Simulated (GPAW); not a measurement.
Two runs on AlAs (P6_3mc).

Symmetry: P6_3mc, No. 186, hexagonal system. Conventional cell: a = 4.002 Å, b = 4.002 Å, c = 6.578 Å, α = 90.00°, β = 90.00°, γ = 120.00°. Nearest to Al lie 4 As at 2.45 to 2.46 Å. Nearest to As lie 4 Al at 2.45 to 2.46 Å. Farther neighbours are not listed.

```xyz
4
Lattice="4.0024 0.0000 0.0000 -2.0012 3.4662 0.0000 0.0000 0.0000 6.5778" Properties=species:S:1:pos:R:3 pbc="T T T"
Al    0.0000    2.3108    0.0045
Al    2.0012    1.1554    3.2934
As    0.0000    2.3108    2.4688
As    2.0012    1.1554    5.7577
```

The cell and positions are those that the Materials Project relaxed with its own functionals (PBE, PBE+U or r2SCAN), kept fixed. This is not the form that AlAs usually takes at ambient conditions.

The first (GPAW, G0W0 on LDA, PAW, 3×3×2 mesh, 194 bands, screening to 96 eV, Godby-Needs plasmon pole) moved the gap on the mesh from 1.66 eV to 2.53 eV.

What gap does the second give (GPAW, one-shot HSE06 on LDA, PAW, 3×3×2 mesh, static)?

2.59 eV, that is +0.06 eV from the first. A hybrid holds a fixed share of exchange, and no screening is computed.

The 3×3×2 mesh is coarse for this cell, which bears on the long-range parts of exchange and screening.

Measured cost of this study's runs, whether or not they are used above (GPAW, AlAs, 4 atoms, cutoff 450 eV), all on 4 MPI ranks of Arm Neoverse N1, shared host:

| run | level | k-mesh | bands | screening cutoff | frequencies | wall time |
| --- | --- | --- | --- | --- | --- | --- |
| SCF | LDA | 6×6×4 | – | – | – | 8.3 s |
| states at fixed density | LDA | 3×3×2 | 429 | – | – | 31 s |
| G0W0 | LDA | 3×3×2 | 194 | 96 eV | plasmon pole | 26 s |
| hybrid levels | HSE06 on LDA | 3×3×2 | – | – | – | 3.8 s |

Each time is that of one step. Some steps read the files of earlier runs, which need not all be listed here.

[Paths, hosts, dates, memory and timing lines, banners, echoed tables and standing remarks are left out of the program output.]

[Logs are printed without paths, hosts, clocks, repeated set-up lines and the standing remarks that a program may print on its own settings, such as how far it seeks lower states.]

[Runs of the session that timed out or met a known fault of the program may be left out.]

[Hosts, paths, dates, database ids (printed as entryN), source tags and the programs' standing remarks are cut or masked in the printed files.]
